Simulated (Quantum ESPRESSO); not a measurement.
# Band extrema and thermoelectric coefficients of KF (Carobbiite), part 2 of 5

Wanted: the gap, valleys, effective masses and constant-relaxation-time transport of KF (Carobbiite).

Quantum ESPRESSO 7.5; DFT PBE, scalar-relativistic, plane waves, PseudoDojo stringent norm-conserving pseudopotentials.

So far, gap on the ground-state mesh (eV): step 2 (a first look on a coarse mesh) 6.20.

### Step 3. Relaxing the structure

Band edges move by tens of meV for each per cent of volume, so cell and ions are relaxed before anything is read from the bands.

File relax.in:

```
&control
   calculation = 'vc-relax'
   prefix = 'x'
   outdir = './tmp'
   pseudo_dir = './pseudo'
   tprnfor = .true.
   tstress = .true.
   forc_conv_thr = 2.0d-05
   etot_conv_thr = 1.0d-07
   nstep = 40
/
&system
   ibrav = 0
   nat = 2
   ntyp = 2
   ecutwfc = 84.0
   occupations = 'fixed'
   nbnd = 10
/
&electrons
   conv_thr = 1.0d-11
   mixing_beta = 0.7
   electron_maxstep = 100
/
&ions
/
&cell
   press_conv_thr = 0.1
/
ATOMIC_SPECIES
 K      39.0983  K.upf
 F      18.9984  F.upf
CELL_PARAMETERS angstrom
     0.000000000    2.671850000    2.671850000
     2.671850000    0.000000000    2.671850000
     2.671850000    2.671850000    0.000000000
ATOMIC_POSITIONS crystal
 K      0.000000000   0.000000000   0.000000000
 F      0.500000000   0.500000000   0.500000000
K_POINTS automatic
 6 6 6 0 0 0
```

On the command line:

```bash
OMP_NUM_THREADS=1 mpirun -n 4 pw.x -nk 4 -in relax.in > relax.out
```

Log:

```text
[banner, memory and clock lines left out]
Program PWSCF v.7.5

     Message from routine setup:
     using ibrav=0 with symmetry is DISCOURAGED, use correct ibrav instead

     G-vector sticks info

     bravais-lattice index     =            0
     lattice parameter (alat)  =       7.1405  a.u.
     unit-cell volume          =     257.4322 (a.u.)^3
     number of atoms/cell      =            2
     number of atomic types    =            2
     number of electrons       =        16.00
     number of Kohn-Sham states=           10
     kinetic-energy cutoff     =      84.0000  Ry
     charge density cutoff     =     336.0000  Ry
     scf convergence threshold =      1.0E-11
     mixing beta               =       0.7000
     number of iterations used =            8  plain     mixing
     energy convergence thresh.=      1.0E-07
     force convergence thresh. =      2.0E-05
     press convergence thresh. =      1.0E-01
     Exchange-correlation= PBE
                           (   1   4   3   4   0   0   0)
     nstep                     =           40

     celldm(1)=   7.140456  celldm(2)=   0.000000  celldm(3)=   0.000000
     celldm(4)=   0.000000  celldm(5)=   0.000000  celldm(6)=   0.000000

     crystal axes: (cart. coord. in units of alat)
               a(1) = (   0.000000   0.707107   0.707107 )
               a(2) = (   0.707107   0.000000   0.707107 )
               a(3) = (   0.707107   0.707107   0.000000 )

     reciprocal axes: (cart. coord. in units 2 pi/alat)
               b(1) = ( -0.707107  0.707107  0.707107 )
               b(2) = (  0.707107 -0.707107  0.707107 )
               b(3) = (  0.707107  0.707107 -0.707107 )

     PseudoPot. # 1 for K  read from file:
     ./pseudo/K.upf
     Pseudo is Norm-conserving + core correction, Zval =  9.0
     Using radial grid of 2222 points,  6 beta functions with:
                l(1) =   0
                l(2) =   0
                l(3) =   1
                l(4) =   1
                l(5) =   2
                l(6) =   2

     PseudoPot. # 2 for F  read from file:
     ./pseudo/F.upf
     Pseudo is Norm-conserving + core correction, Zval =  7.0
     Using radial grid of  832 points,  5 beta functions with:
                l(1) =   0
                l(2) =   0
                l(3) =   1
                l(4) =   1
                l(5) =   2

     atomic species   valence    mass     pseudopotential
     K                 9.00    39.09830     K ( 1.00)
     F                 7.00    18.99840     F ( 1.00)

     48 Sym. Ops., with inversion, found

   Cartesian axes

     site n.     atom                  positions (alat units)
         1        K      tau(   1) = (   0.0000000   0.0000000   0.0000000  )
         2        F      tau(   2) = (   0.7071068   0.7071068   0.7071068  )

     number of k points=    16
                       cart. coord. in units 2pi/alat
        k(    1) = (   0.0000000   0.0000000   0.0000000), wk =   0.0092593
        k(    2) = (   0.1178511   0.1178511  -0.1178511), wk =   0.0740741
        k(    3) = (   0.2357023   0.2357023  -0.2357023), wk =   0.0740741
        k(    4) = (  -0.3535534  -0.3535534   0.3535534), wk =   0.0370370
        k(    5) = (   0.2357023   0.0000000  -0.0000000), wk =   0.0555556
        k(    6) = (   0.3535534   0.1178511  -0.1178511), wk =   0.2222222
        k(    7) = (  -0.2357023  -0.4714045   0.4714045), wk =   0.2222222
        k(    8) = (  -0.1178511  -0.3535534   0.3535534), wk =   0.2222222
        k(    9) = (   0.0000000  -0.2357023   0.2357023), wk =   0.1111111
        k(   10) = (   0.4714045   0.0000000  -0.0000000), wk =   0.0555556
        k(   11) = (  -0.1178511  -0.5892557   0.5892557), wk =   0.2222222
        k(   12) = (  -0.0000000  -0.4714045   0.4714045), wk =   0.1111111
        k(   13) = (  -0.7071068   0.0000000   0.0000000), wk =   0.0277778
        k(   14) = (  -0.2357023  -0.4714045   0.7071068), wk =   0.2222222
        k(   15) = (  -0.1178511  -0.3535534   0.5892557), wk =   0.2222222
        k(   16) = (  -0.7071068   0.2357023   0.0000000), wk =   0.1111111

     Dense  grid:    26717 G-vectors     FFT dimensions: (  45,  45,  45)

     Initial potential from superposition of free atoms

     starting charge      15.9808, renormalised to      16.0000
     Starting wfcs are    9 randomized atomic wfcs +    1 random wfcs

     per-process dynamical memory:    23.3 Mb

     Self-consistent Calculation

     iteration #  1     ecut=    84.00 Ry     beta= 0.70
     Davidson diagonalization with overlap
     ethr =  1.00E-02,  avg # of iterations =  6.0

     total energy              =    -109.52065433 Ry
     estimated scf accuracy    <       0.27802308 Ry

     iteration #  2     ecut=    84.00 Ry     beta= 0.70
     Davidson diagonalization with overlap
     ethr =  1.74E-03,  avg # of iterations =  3.1

     total energy              =    -109.57526520 Ry
     estimated scf accuracy    <       0.33592181 Ry

     iteration #  3     ecut=    84.00 Ry     beta= 0.70
     Davidson diagonalization with overlap
     ethr =  1.74E-03,  avg # of iterations =  2.0

     total energy              =    -109.64818931 Ry
     estimated scf accuracy    <       0.00227235 Ry

     iteration #  4     ecut=    84.00 Ry     beta= 0.70
     Davidson diagonalization with overlap
     ethr =  1.42E-05,  avg # of iterations =  5.7

     total energy              =    -109.64899142 Ry
     estimated scf accuracy    <       0.00025714 Ry

     iteration #  5     ecut=    84.00 Ry     beta= 0.70
     Davidson diagonalization with overlap
     ethr =  1.61E-06,  avg # of iterations =  3.4

     total energy              =    -109.64901350 Ry
     estimated scf accuracy    <       0.00001867 Ry

     iteration #  6     ecut=    84.00 Ry     beta= 0.70
     Davidson diagonalization with overlap
     ethr =  1.17E-07,  avg # of iterations =  2.7

     total energy              =    -109.64902107 Ry
     estimated scf accuracy    <       0.00000300 Ry

     iteration #  7     ecut=    84.00 Ry     beta= 0.70
     Davidson diagonalization with overlap
     ethr =  1.88E-08,  avg # of iterations =  2.0

     total energy              =    -109.64902159 Ry
     estimated scf accuracy    <       0.00000009 Ry

     iteration #  8     ecut=    84.00 Ry     beta= 0.70
     Davidson diagonalization with overlap
     ethr =  5.40E-10,  avg # of iterations =  3.3

     total energy              =    -109.64902161 Ry
     estimated scf accuracy    <       0.00000002 Ry

     iteration #  9     ecut=    84.00 Ry     beta= 0.70
     Davidson diagonalization with overlap
     ethr =  1.25E-10,  avg # of iterations =  2.1

[...]
Exchange-correlation= PBE
                           (   1   4   3   4   0   0   0)

     celldm(1)=   7.140456  celldm(2)=   0.000000  celldm(3)=   0.000000
     celldm(4)=   0.000000  celldm(5)=   0.000000  celldm(6)=   0.000000

     crystal axes: (cart. coord. in units of alat)
               a(1) = (   0.000000   0.716482   0.716482 )
               a(2) = (   0.716482   0.000000   0.716482 )
               a(3) = (   0.716482   0.716482   0.000000 )

     reciprocal axes: (cart. coord. in units 2 pi/alat)
               b(1) = ( -0.697854  0.697854  0.697854 )
               b(2) = (  0.697854 -0.697854  0.697854 )
               b(3) = (  0.697854  0.697854 -0.697854 )

     PseudoPot. # 1 for K  read from file:
     ./pseudo/K.upf
     Pseudo is Norm-conserving + core correction, Zval =  9.0
     Using radial grid of 2222 points,  6 beta functions with:
                l(1) =   0
                l(2) =   0
                l(3) =   1
                l(4) =   1
                l(5) =   2
                l(6) =   2

     PseudoPot. # 2 for F  read from file:
     ./pseudo/F.upf
     Pseudo is Norm-conserving + core correction, Zval =  7.0
     Using radial grid of  832 points,  5 beta functions with:
                l(1) =   0
                l(2) =   0
                l(3) =   1
                l(4) =   1
                l(5) =   2

     atomic species   valence    mass     pseudopotential
     K                 9.00    39.09830     K ( 1.00)
     F                 7.00    18.99840     F ( 1.00)

     48 Sym. Ops., with inversion, found

   Cartesian axes

     site n.     atom                  positions (alat units)
         1        K      tau(   1) = (  -0.0000000   0.0000000  -0.0000000  )
         2        F      tau(   2) = (   0.7164820   0.7164820   0.7164820  )

     number of k points=    16
                       cart. coord. in units 2pi/alat
[...]
k(    9) = (  -0.0000000  -0.2326181   0.2326181), wk =   0.1111111
        k(   10) = (   0.4652362  -0.0000000   0.0000000), wk =   0.0555556
        k(   11) = (  -0.1163090  -0.5815452   0.5815452), wk =   0.2222222
        k(   12) = (  -0.0000000  -0.4652362   0.4652362), wk =   0.1111111
        k(   13) = (  -0.6978543  -0.0000000   0.0000000), wk =   0.0277778
        k(   14) = (  -0.2326181  -0.4652362   0.6978543), wk =   0.2222222
        k(   15) = (  -0.1163090  -0.3489271   0.5815452), wk =   0.2222222
        k(   16) = (  -0.6978543   0.2326181   0.0000000), wk =   0.1111111

     Dense  grid:    27941 G-vectors     FFT dimensions: (  45,  45,  45)

     Initial potential from superposition of free atoms

     starting charge      15.9808, renormalised to      16.0000
     Starting wfcs are    9 randomized atomic wfcs +    1 random wfcs

     per-process dynamical memory:    23.9 Mb

     Self-consistent Calculation

[...]
total energy              =    -109.64946665 Ry
[...]
iteration #  6     ecut=    84.00 Ry     beta= 0.70
     Davidson diagonalization with overlap
     ethr =  5.40E-08,  avg # of iterations =  3.1

     total energy              =    -109.64947028 Ry
     estimated scf accuracy    <       0.00000184 Ry

     iteration #  7     ecut=    84.00 Ry     beta= 0.70
     Davidson diagonalization with overlap
     ethr =  1.15E-08,  avg # of iterations =  1.9

     total energy              =    -109.64947050 Ry
     estimated scf accuracy    <       0.00000011 Ry

     iteration #  8     ecut=    84.00 Ry     beta= 0.70
     Davidson diagonalization with overlap
     ethr =  7.16E-10,  avg # of iterations =  2.6

     total energy              =    -109.64947052 Ry
     estimated scf accuracy    <          5.8E-09 Ry

     iteration #  9     ecut=    84.00 Ry     beta= 0.70
     Davidson diagonalization with overlap
     ethr =  3.66E-11,  avg # of iterations =  3.4

     total energy              =    -109.64947052 Ry
     estimated scf accuracy    <          1.4E-09 Ry

     iteration # 10     ecut=    84.00 Ry     beta= 0.70
     Davidson diagonalization with overlap
     ethr =  8.78E-12,  avg # of iterations =  2.1

     total energy              =    -109.64947052 Ry
     estimated scf accuracy    <          7.1E-12 Ry

     iteration # 11     ecut=    84.00 Ry     beta= 0.70
     Davidson diagonalization with overlap
     ethr =  1.00E-13,  avg # of iterations =  3.9

     total energy              =    -109.64947052 Ry
     estimated scf accuracy    <          1.9E-12 Ry

     iteration # 12     ecut=    84.00 Ry     beta= 0.70
     Davidson diagonalization with overlap
     ethr =  1.00E-13,  avg # of iterations =  1.1

     total energy              =    -109.64947052 Ry
     estimated scf accuracy    <          2.0E-13 Ry

     iteration # 13     ecut=    84.00 Ry     beta= 0.70
     Davidson diagonalization with overlap
     ethr =  1.00E-13,  avg # of iterations =  1.0

     End of self-consistent calculation

          k = 0.0000 0.0000 0.0000 (  3479 PWs)   bands (ev):

[...]
k = 0.1163 0.1163-0.1163 (  3509 PWs)   bands (ev):

[...]
k = 0.2326 0.2326-0.2326 (  3488 PWs)   bands (ev):

[...]
k = 0.2326-0.0000 0.0000 (  3495 PWs)   bands (ev):

[...]
k = 0.3489 0.1163-0.1163 (  3494 PWs)   bands (ev):

[...]
k =-0.2326-0.4652 0.4652 (  3497 PWs)   bands (ev):

[...]
k =-0.1163-0.3489 0.3489 (  3486 PWs)   bands (ev):

[...]
k =-0.0000-0.2326 0.2326 (  3475 PWs)   bands (ev):

   -24.9158 -17.3445  -8.3507  -8.3378  -8.2408   0.8148   1.0514   1.1999
     8.9240  11.0662

          k = 0.4652-0.0000 0.0000 (  3463 PWs)   bands (ev):

   -24.8874 -17.3322  -8.5301  -8.3763  -8.3763   0.8549   1.2085   1.2085
     9.8933   9.9924

          k =-0.1163-0.5815 0.5815 (  3473 PWs)   bands (ev):

   -24.8692 -17.3337  -8.6369  -8.4206  -8.3858   0.9652   1.0928   1.1435
     9.9014  11.1649

          k =-0.0000-0.4652 0.4652 (  3498 PWs)   bands (ev):

   -24.8676 -17.3490  -8.5839  -8.4463  -8.3347   0.8217   1.0254   1.0827
    10.4436  11.4303

          k =-0.6979-0.0000 0.0000 (  3490 PWs)   bands (ev):

   -24.8648 -17.3187  -8.7268  -8.4228  -8.4228   1.0428   1.2054   1.2054
     9.4626  11.3758

          k =-0.2326-0.4652 0.6979 (  3470 PWs)   bands (ev):

   -24.8797 -17.3480  -8.4999  -8.4460  -8.3108   0.7970   1.0192   1.1530
    10.4340  10.4716

          k =-0.1163-0.3489 0.5815 (  3478 PWs)   bands (ev):

   -24.8676 -17.3490  -8.5486  -8.5028  -8.3135   0.8212   1.0470   1.0615
    10.7009  11.0225

          k =-0.6979 0.2326 0.0000 (  3450 PWs)   bands (ev):

   -24.8632 -17.3340  -8.6520  -8.5000  -8.3453   0.9717   1.0643   1.1434
    10.1520  11.6988

     highest occupied, lowest unoccupied level (ev):     1.2685    7.2625

!    total energy              =    -109.64947052 Ry
     estimated scf accuracy    <          1.1E-14 Ry

     The total energy is the sum of the following terms:
     one-electron contribution =     -42.87531950 Ry
     hartree contribution      =      28.89481760 Ry
     xc contribution           =     -23.99800541 Ry
     ewald contribution        =     -71.67096321 Ry

     convergence has been achieved in  13 iterations

     Forces acting on atoms (cartesian axes, Ry/au):

     atom    1 type  1   force =    -0.00000000   -0.00000000    0.00000000
     atom    2 type  2   force =     0.00000000   -0.00000000   -0.00000000

     Total force =     0.000000     Total SCF correction =     0.000000

     Computing stress (Cartesian axis) and pressure

          total   stress  (Ry/bohr**3)                   (kbar)     P=        0.18
   0.00000120  -0.00000000  -0.00000000            0.18       -0.00       -0.00
  -0.00000000   0.00000120  -0.00000000           -0.00        0.18       -0.00
  -0.00000000  -0.00000000   0.00000120           -0.00       -0.00        0.18

     XML data file, charge density, pseudopotentials, collected wavefunctions
```

It took 27 s on 4 MPI ranks of Arm Neoverse V1, shared host; peak memory 0.08 GiB; 1.8 min of CPU time.

Relaxation path:

```
step  energy less that of the first step (eV)  largest force (eV/Å)  volume (Å³)
   1                                   0.0000                0.0000        38.15
   2                                  -0.0018                0.0000        38.40
   3                                  -0.0034                0.0000        38.68
   4                                  -0.0051                0.0000        39.09
   5                                  -0.0060                0.0000        39.66
   6                                  -0.0060                0.0000        39.68
   7                                  -0.0060                0.0000        39.69
   8                                  -0.0061                0.0000        39.69
```

```
conventional cell, symmetrised  before  after  change
                         a (Å)   5.344  5.415  +1.3 %
                         b (Å)   5.344  5.415  +1.3 %
                         c (Å)   5.344  5.415  +1.3 %
              volume (Å³/atom)   19.07  19.84  +4.0 %
```

Final coordinates:

```
K F
1.0
     0.00000    2.70727    2.70727
     2.70727    0.00000    2.70727
     2.70727    2.70727    0.00000
K F
1 1
Direct
  0.00000 0.00000 0.00000
  0.50000 0.50000 0.50000
```

Numbers from this step:

```yaml
free_energy: -1491.8570 eV
energy_per_atom: -745.9285 eV
volume_per_atom: 19.84 Å³
pressure: 0.018 GPa
gap_on_the_ground_state_mesh: 5.994 eV
```

The cell grew by 4.0 % in volume.

[end of part 2 of 5]

[Launcher and loader lines and one remark on files are left out of these logs.]

[Logs are printed without paths, hosts, clocks, repeated set-up lines and the standing remarks that a program may print on its own settings, such as how far it seeks lower states.]

[Hosts, paths, dates, database ids (printed as entryN), source tags and the programs' standing remarks are cut or masked in the printed files.]
